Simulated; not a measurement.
# Charge state +1 of Ni_Al in Al3GaN4 (Pm), part 2 of 2

One charge state (+1) of a substitutional impurity in Al3GaN4 (Pm), run in a cell of 96 host atoms with 1 Al taken out and 1 Ni put in.

Plane-wave PAW DFT, PBEsol; relaxation and single points of a defect supercell at fixed charge in a uniform background.

So far: The starting structure; Geometry, PBEsol.

## 3. Single point

Level of this step: plane-wave PAW DFT, PBEsol; single point of a charged defect supercell on the structure relaxed with PBEsol.

The relaxed structure is kept and the sampling changed to a 2×2×2 shifted mesh. This run also reports how far each state near the gap is spread, and the spin density at the nuclei.

The sampling is now a 2×2×2 shifted mesh.

qp1_M4.point/input.yaml

```yaml
crystal:
  checkpoint: "../qp1_M4.relax.run"
  host: checkpoint
total_charge: 1
basis:
  ecutwfc: 420
  xc_grid: 2
hamiltonian:
  xc: pbesol
kpoints:
  mp_grid: { grid: [2, 2, 2], shift: [0.5, 0.5, 0.5] }
magnetization:
  spin_polarized: true
  initial_magnetization: 4
  spin_locking: { lock_magnetization: hard }
scf:
  occupations: { method: fermi_dirac, width: 0.01 }
  max_iter: 80
output:
  forces: true
  eigenvalues: true
  charged_corrections:
    epsilon: [4.99, 4.79, 4.8]
    static_epsilon: [9.98, 8.63, 8.67]
    defect_position: [0.50046, 0.5, 0.417403]
  eigenstates: { localisation: true }
  populations: true
  efg: {}
  band_densities: [{ bands: [v1, v1] }, { bands: [c1, c1] }]
  write_density: true
  write_potential: true
  volumetric_format: npy
  elf: true
checkpoint:
  read: "../qp1_M4.relax.run"
  write: "../qp1_M4.point.run"
  compress: false
  write_wavefunctions: false
  write_every: 100000
```

Command:

```console
> dft run input.yaml --threads 4 --pin off --max-ram 14131MiB --backend cpu --events-out ev --progress --plain --runs-dir out
```

Numbers of over 12 decimals in the logs are rounded to 6 here.

The log of the run:

```text
[...]
crystal.checkpoint: the structure is that of <dir>, a `relax` run, at its step 5: its result, under pbesol at a charge of 1 e; 96 atoms read, 1 with a starting moment; crystal.structure_sha256 for this input is
[...]
Crystal: 96 atoms, lattice volume = 1026.364 Å³
Basis set: ecut = 420 eV, 20007 PW (Γ), exchange–correlation on 144×128×150 points (8 copies of the dense FFT grid, shifted against one another)
Bands: 357, of which v1, the nominal top of the filled ones, is band 259 counted from 1 (258 counted from 0)
Symmetry: 1 space group operations
[...]
k-points: 4 of 8 (time reversal used)
[...]
Stability of the state it starts from, as read at its close in the collinear treatment: not read negative (Ritz values of 1 − χ₀K, real part plus size of imaginary part, from 1.0 to 1.2, by its mixing steps under no symmetry); [...]
Starting moments: Σ|m| = 4 μB on 1 of 96 sites; this step starts from the density that it was given
[...]
iter 1 solved again at ethr=6.00e-6 eV; its pass at ethr=3.10e-3 eV (dr2=3.11e-2 eV) is discarded
[...]
SCF iter   8: F=-87371.286554 eV  HF=-87371.286554 eV  |F-HF|=2.76e-8  |Δ(HF+E_count)|=   8.13e-9  Δρ=2.40e-6 (↑1.10e-6 ↓2.40e-6)  dr2=6.12e-8  dr2_m=1.34e-8  M=4.000 μB ∫|m|=4.061 μB  ethr=1.93e-11  ⟨swp⟩=9.5  Hψ=15024  notcnv=0
SCF 1 converged in 8 iterations: F = -87371.286554 eV  dr2 = 6.12e-8
[...]
SCF converged after 8 iterations
[...]
Magnetization: 4.0000 μB (261.0000 up, 257.0000 down)
Absolute magnetization: 4.0625 μB (∫|ρ↑−ρ↓|, with the PAW one-centre terms)
[...]
Per-site moments (μB) at R_I (Å): [(0.000458225, 0.774934), (0.000641091, 0.781643), (2.3540218201534808e-5, 0.783075), [... 93 left out ...]
Free energy (F): -87371.286554 eV
[...]
Internal energy: -87371.280079 eV  (E = F + TS)
E sigma→0 (E₀):  -87371.283316 eV
Entropy (-TS):   -0.006475 eV (-0.067 meV/atom)
Fermi energy:    7.824825 (↑ 9.959784, ↓ 7.713982) eV
[...]
--- Forces (eV/Å), atoms counted from 1 ---
  atom   1  Al     0.01047559    -0.03595379     0.01557994
  atom   2  Al     0.00823100     0.00205156     0.00609068
  [... 20 atoms left out ...]
  atom  23  N     -0.00305770     0.02485492    -0.02127177
  [... 1 atom left out ...]
  atom  25  Al    -0.00433923    -0.03098255    -0.00560355
  [... 40 atoms left out ...]
  atom  66  Ni    -0.02521454     0.01014716    -0.00563071
  [... 1 atom left out ...]
  atom  68  Ga    -0.00968392     0.01261140     0.03109978
  atom  69  N     -0.00608383     0.01783759    -0.05451605
  [... 3 atoms left out ...]
  atom  73  Al    -0.00194103    -0.03641723    -0.01633535
  [... 1 atom left out ...]
  atom  75  Al     0.02733546    -0.01939162    -0.02031857
  [... 2 atoms left out ...]
  atom  78  N     -0.04547848     0.03293236     0.02966230
  [... 5 atoms left out ...]
  atom  84  Ga    -0.04347341     0.00747595     0.01718681
  atom  85  N      0.08020668    -0.02041166    -0.00405662
  [... 11 atoms left out ...]
  max |Σ_I F_I| component: 1.26e-4 eV/Å
--- PAW observables at the nuclei: V_zz in 10²¹ V/m², potentials from the cell's mean, atoms counted from 1 ---
  [... 44 lines on atoms farther from the defect left out ...]
  atom  23  N  V_zz =    -2.162295   η = 0.1275   by run symmetry: allowed
            electrostatic potential = -515.737180 V   contact ρ = 1404.745014 e/Å³   contact ρ_s (e/Å³): all electrons +0.621732, valence +1.030951
  [... 2 lines on atoms farther from the defect left out ...]
  atom  25  Al V_zz =    +0.895464   η = 0.9529   by run symmetry: allowed
[...]
atom  66  Ni V_zz =    -3.164897   η = 0.4300   by run symmetry: allowed
[...]
atom  68  Ga V_zz =    +3.410306   η = 0.1338   by run symmetry: allowed
[...]
atom  69  N  V_zz =    +2.109459   η = 0.9769   by run symmetry: allowed
[...]
atom  73  Al V_zz =    +1.044736   η = 0.1859   by run symmetry: allowed
[...]
atom  75  Al V_zz =    +0.645309   η = 0.7207   by run symmetry: allowed
[...]
atom  78  N  V_zz =    +2.446973   η = 0.2643   by run symmetry: allowed
[...]
atom  84  Ga V_zz =    +3.784490   η = 0.1253   by run symmetry: allowed
[...]
atom  85  N  V_zz =    -2.200194   η = 0.9345   by run symmetry: allowed
[...]
F Makov-Payne    = n/a  (the rows are of the electrons' constant alone; dft place-levels tells what screens the charge)
[...]
--- Band table (eV; the first three rows and the last of 8) ---
[...]
[... further k-points left out ...]
--- Löwdin populations: 96 sites ---
  site symbol       q [e]    m [muB]
     0     Al      1.9078    -0.0006
     1     Al      1.9054    -0.0000
  [... 20 atoms left out ...]
    22      N      5.7721     0.4564
  [... 1 atom left out ...]
    24     Al      1.9234    -0.0012
  [... 40 atoms left out ...]
    65     Ni     16.7458     1.6316
  [... 1 atom left out ...]
    67     Ga     12.2823     0.0015
    68      N      5.8531     0.4112
  [... 3 atoms left out ...]
    72     Al      1.9222     0.0008
  [... 1 atom left out ...]
    74     Al      1.9296     0.0017
  [... 2 atoms left out ...]
    77      N      5.9207     0.4022
  [... 5 atoms left out ...]
    83     Ga     12.2826     0.0021
    84      N      5.8523     0.4149
  [... 11 atoms left out ...]
  spilling = 0.005388 (of n_electrons = 518.000000)
--- Band densities, each state counted as filled ---
  window                                       electrons  max residual (eV)  cut levels
  bands: [v1, v1]                    1.000000 + 1.000000             1.8e-4           0
  bands: [c1, c1]                    1.000000 + 1.000000             1.7e-4           0
```

Wall time 2.1 min (4 threads of Intel Xeon 6975P-C (Granite Rapids), shared host); peak memory 7.1 GiB; 8.1 min of CPU time.

Under PBEsol at a 2×2×2 shifted mesh the largest force component on this structure is 0.08 eV/Å.

From eigenstates.tsv, first k-point; energies on the run's zero. The participation number counts the atoms that a state is spread over, of 96; bands count from 0.

| spin | band | energy (eV) | occupation | participation | largest share on | share |
| --- | --- | --- | --- | --- | --- | --- |
| down | 251 | 7.312 | 1.00 | 51.2 | N47 | 0.04 |
| down | 252 | 7.355 | 1.00 | 46.8 | N31 | 0.05 |
| down | 253 | 7.391 | 1.00 | 54.4 | N39 | 0.03 |
| down | 254 | 7.548 | 1.00 | 51.9 | N63 | 0.04 |
| down | 255 | 7.568 | 1.00 | 45.0 | N63 | 0.05 |
| down | 256 | 7.676 | 0.98 | 5.2 | Ni66 | 0.42 |
| down | 257 | 7.732 | 0.14 | 7.0 | Ni66 | 0.35 |
| down | 258 | 8.812 | 0.00 | 3.8 | Ni66 | 0.47 |
| down | 259 | 8.862 | 0.00 | 3.9 | Ni66 | 0.46 |
| down | 260 | 9.033 | 0.00 | 3.7 | Ni66 | 0.48 |
| down | 261 | 12.036 | 0.00 | 84.9 | N71 | 0.02 |
| up | 255 | 7.377 | 1.00 | 49.8 | N79 | 0.04 |
| up | 256 | 7.484 | 1.00 | 51.1 | Ni66 | 0.04 |
| up | 257 | 7.536 | 1.00 | 38.5 | N95 | 0.05 |
| up | 258 | 7.747 | 1.00 | 9.4 | Ni66 | 0.23 |
| up | 259 | 7.820 | 1.00 | 11.6 | Ni66 | 0.20 |
| up | 260 | 7.921 | 1.00 | 8.3 | Ni66 | 0.24 |
| up | 261 | 11.997 | 0.00 | 84.7 | N71 | 0.02 |
| up | 262 | 12.518 | 0.00 | 86.7 | Al18 | 0.02 |
| up | 263 | 12.786 | 0.00 | 86.2 | Ga84 | 0.02 |
| up | 264 | 12.947 | 0.00 | 90.6 | Ga4 | 0.02 |
| up | 265 | 13.028 | 0.00 | 81.7 | Ga36 | 0.02 |

Valence electrons by atom (Löwdin), nearest atoms first, with the excess over far atoms of the same element, which can also hold differences between inequivalent host sites (the log counts sites from 0):

| atom | distance from the centre (Å) | electrons | excess |
| --- | --- | --- | --- |
| Ni66 | 0.01 | 16.746 | - |
| N23 | 1.90 | 5.772 | -0.153 |
| N69 | 1.91 | 5.853 | -0.072 |
| N85 | 1.91 | 5.852 | -0.073 |
| N78 | 1.92 | 5.921 | -0.005 |
| Al73 | 3.11 | 1.922 | 0.013 |
| Ga68 | 3.11 | 12.282 | 0.011 |
| Ga84 | 3.11 | 12.283 | 0.011 |

The largest moments in the atoms' spheres: Ni66 1.68, N23 0.30, N85 0.27, N69 0.27, N78 0.26, N39 0.03 μB.

Contact couplings A = (2/3) μ0 ge μB gN μN ρs / (2S h), for each element's most abundant magnetic isotope:

| atom | isotope | distance from the centre (Å) | contact spin density (e/Å³) | A (MHz) |
| --- | --- | --- | --- | --- |
| Ni66 | 61Ni | 0.01 | -2.58 | 38.3 |
| Ga36 | 69Ga | 3.14 | -0.252 | -10.1 |
| Ga20 | 69Ga | 3.13 | -0.241 | -9.6 |
| N23 | 14N | 1.90 | 0.622 | 7.4 |
| N85 | 14N | 1.91 | 0.490 | 5.9 |
| N69 | 14N | 1.91 | 0.488 | 5.8 |
| N78 | 14N | 1.92 | 0.432 | 5.2 |
| Ga4 | 69Ga | 5.41 | -0.116 | -4.6 |
| Ga68 | 69Ga | 3.11 | -0.0913 | -3.6 |
| Ga84 | 69Ga | 3.11 | -0.0880 | -3.5 |

Spin density in the ac plane at fractional y = 0.500, through the centre, with atoms of Al and N and Ni within 0.45 Å of it.

Ten even steps from '_' (0.0 e/Å³) to '@' (4.3 e/Å³), each cell a mean:
```
________________________________________________________
________________________________________________________
________________________________________________________
________________________________________________________
________________________________________________________
________________________________________________________
________________________________________________________
________________________________________________________
________________________________________________________
________________________________________________________
________________________________________________________
________________________________________________________
____________________________..__________________________
__________________________++@@--________________________
__________________________--==..________________________
________________________________________________________
________________________________________________________
________________________________________________________
________________________________________________________
________________________________________________________
________________________________________________________
________________________________________________________
________________________________________________________
________________________________________________________
```
Columns run along a (10.1 Å), rows up along c (10.8 Å). Atoms in or near the plane, at fractional coordinates: Al at (0.25, 0.08), Al at (0.00, 0.42), N at (0.06, 0.08), N at (0.31, 0.42), Al at (0.25, 0.59), Al at (0.00, 0.92), N at (0.06, 0.58), N at (0.31, 0.92), Al at (0.75, 0.08), Ni at (0.50, 0.42), N at (0.56, 0.08), N at (0.81, 0.42), Al at (0.75, 0.58), Al at (0.50, 0.92) and more.

Valence density in the ac plane at fractional y = 0.500, through the centre, with atoms of Al and N and Ni within 0.45 Å of it. It is the smooth field of the valence electrons, not physical close to the nuclei.

Ten steps, logarithmic in the rise over the least value, from '0' (0 e/Å³) to '9' (37 e/Å³), each cell a mean:
```
0110001233210001100012332100
0000001345421000000013554210
0000001344310000000013443200
0000000122100000000001221000
0000000000000000000000000000
0000000000000000000000000000
0000000000000000000000000000
1110000000000011100000000000
2332100000000123321000000001
3443210000000134532100000001
3443200000000134431000000001
2221100111100122211001111001
0110001233212564100012332100
0000001344324897200013554210
0000001344323786200013443200
0000000122101232100001221000
0000000000000000000000000000
0000000000000000000000000000
0000000000000000000000000000
1110000000000011100000000000
2332100000000123321000000001
3443200000000134432100000001
3443200000000134432000000001
2221100111100122211001111001
```
Columns run along a (10.1 Å), rows up along c (10.8 Å). Atoms in or near the plane, at fractional coordinates: Al at (0.25, 0.08), Al at (0.00, 0.42), N at (0.06, 0.08), N at (0.31, 0.42), Al at (0.25, 0.59), Al at (0.00, 0.92), N at (0.06, 0.58), N at (0.31, 0.92), Al at (0.75, 0.08), Ni at (0.50, 0.42), N at (0.56, 0.08), N at (0.81, 0.42), Al at (0.75, 0.58), Al at (0.50, 0.92) and more.

ELF in the ac plane at fractional y = 0.500, through the centre, with atoms of Al and N and Ni within 0.45 Å of it. It is the smooth field of the valence electrons, not physical close to the nuclei.

Ten even steps from '0' (0.02) to '9' (0.87), each cell a mean:
```
3563127998983135631279989730
0001027843994000010278449950
0011026866994000100268669940
1111014687752011100146877520
1110001232210111100012322101
0000000000000000000000000000
1110000000000011100000000000
6665311111001366643111110013
9888830001102698887300011026
8349940000002784399500000027
9669940012102686699400121027
9998523798521246774237986325
3564126999832332221269989731
0001027843842564100278439950
0011016877842453100268669940
1111013687621122100136877520
1110001232100111000012322101
0000000000000000000000000000
1110000000000011100000000000
6665311111001366653111110013
9888730011102688887300011026
8349940000003784499400000027
9669940012102786699400121027
9998523798622599985237986325
```
Columns run along a (10.1 Å), rows up along c (10.8 Å). Atoms in or near the plane, at fractional coordinates: Al at (0.25, 0.08), Al at (0.00, 0.42), N at (0.06, 0.08), N at (0.31, 0.42), Al at (0.25, 0.59), Al at (0.00, 0.92), N at (0.06, 0.58), N at (0.31, 0.92), Al at (0.75, 0.08), Ni at (0.50, 0.42), N at (0.56, 0.08), N at (0.81, 0.42), Al at (0.75, 0.58), Al at (0.50, 0.92) and more.

From the caveats of place-levels on the PBEsol run of this state at a 2×2×2 shifted mesh, each cut to its opening words:

- charge +1 (4 μB): it parts from the run at its places by a charge that spreads by about 1.9 Å along one vector (1.6 Å or more is wide), by its potential at epsilon [4.99, 4.79, [...]
- charge +1 (4 μB): its moments are held at its close (magnetization.spin_locking), by a field of 0.104 eV a Bohr magneton, and its energy and levels are of the state that this [...]

## 4. Outcome

| Property | Result |
| --- | --- |
| charge | +1 |
| total moment | 4.00 μB, locked in the input |
| energy over the lowest state of this charge, uncorrected | 0.34 eV |
| energy gained in the first finished relaxation of this state as set up | 2.31 eV, from the randomly displaced start |
| largest displacement from the ideal sites | 0.03 Å |
| neighbours of Ni66 | N 1.91, N 1.91, N 1.91, N 1.92, Al 3.10, Ga 3.11, Ga 3.11, Al 3.12, Al 3.12, Al 3.12, Ga 3.14, Ga 3.14, Al 3.14, Al 3.14 Å |
| correction by place-levels, image charge and alignment (PBEsol) | 0.26 eV |
| move of Ni66 off its site | 0.01 Å |
| states at the filling edge | filled in part |
| largest moment in an atom's sphere | 1.68 μB on Ni66 |

**Reading.** At charge +1 the cell relaxes by 2.31 eV from its start (a figure that depends in part on that start) in its first finished relaxation; after the last one (PBEsol) atoms stand up to 0.03 Å from the ideal sites. place-levels (PBEsol) holds charge +1 at 2 μB (lowest), 4 μB (0.34 eV over the lowest) and 0 μB (0.42 eV over the lowest), and puts (+1/0) at 0.24 eV above the valence top, with a gap of 3.48 eV. Another run of this charge, with another spin or start, lies 0.34 eV lower under PBEsol at a 2×2×2 shifted mesh, so this is not the ground state. The energy fell by 2.313 eV from the randomly displaced start; against the sites as typed, Ga36 ends farthest off, by 0.03 Å, once the mean shift is taken out. Under PBEsol at a 2×2×2 shifted mesh, some levels at the filling edge are filled in part, under a smearing of 0.01 eV. What this leaves open: PBEsol makes the gap too small and tends to spread out bound carriers.

[Logs are printed without paths, hosts, clocks, repeated set-up lines and the standing remarks that a program may print on its own settings, such as how far it seeks lower states.]

[Hosts, paths, dates, database ids (printed as entryN), source tags and the programs' standing remarks are cut or masked in the printed files.]

[A defect's name tells the site on which it was built; relaxed atoms can leave that site.]

[For some hosts the program warned that the k-mesh of the response run may be too coarse for force constants and the static dielectric constant; such warnings are not shown here.]
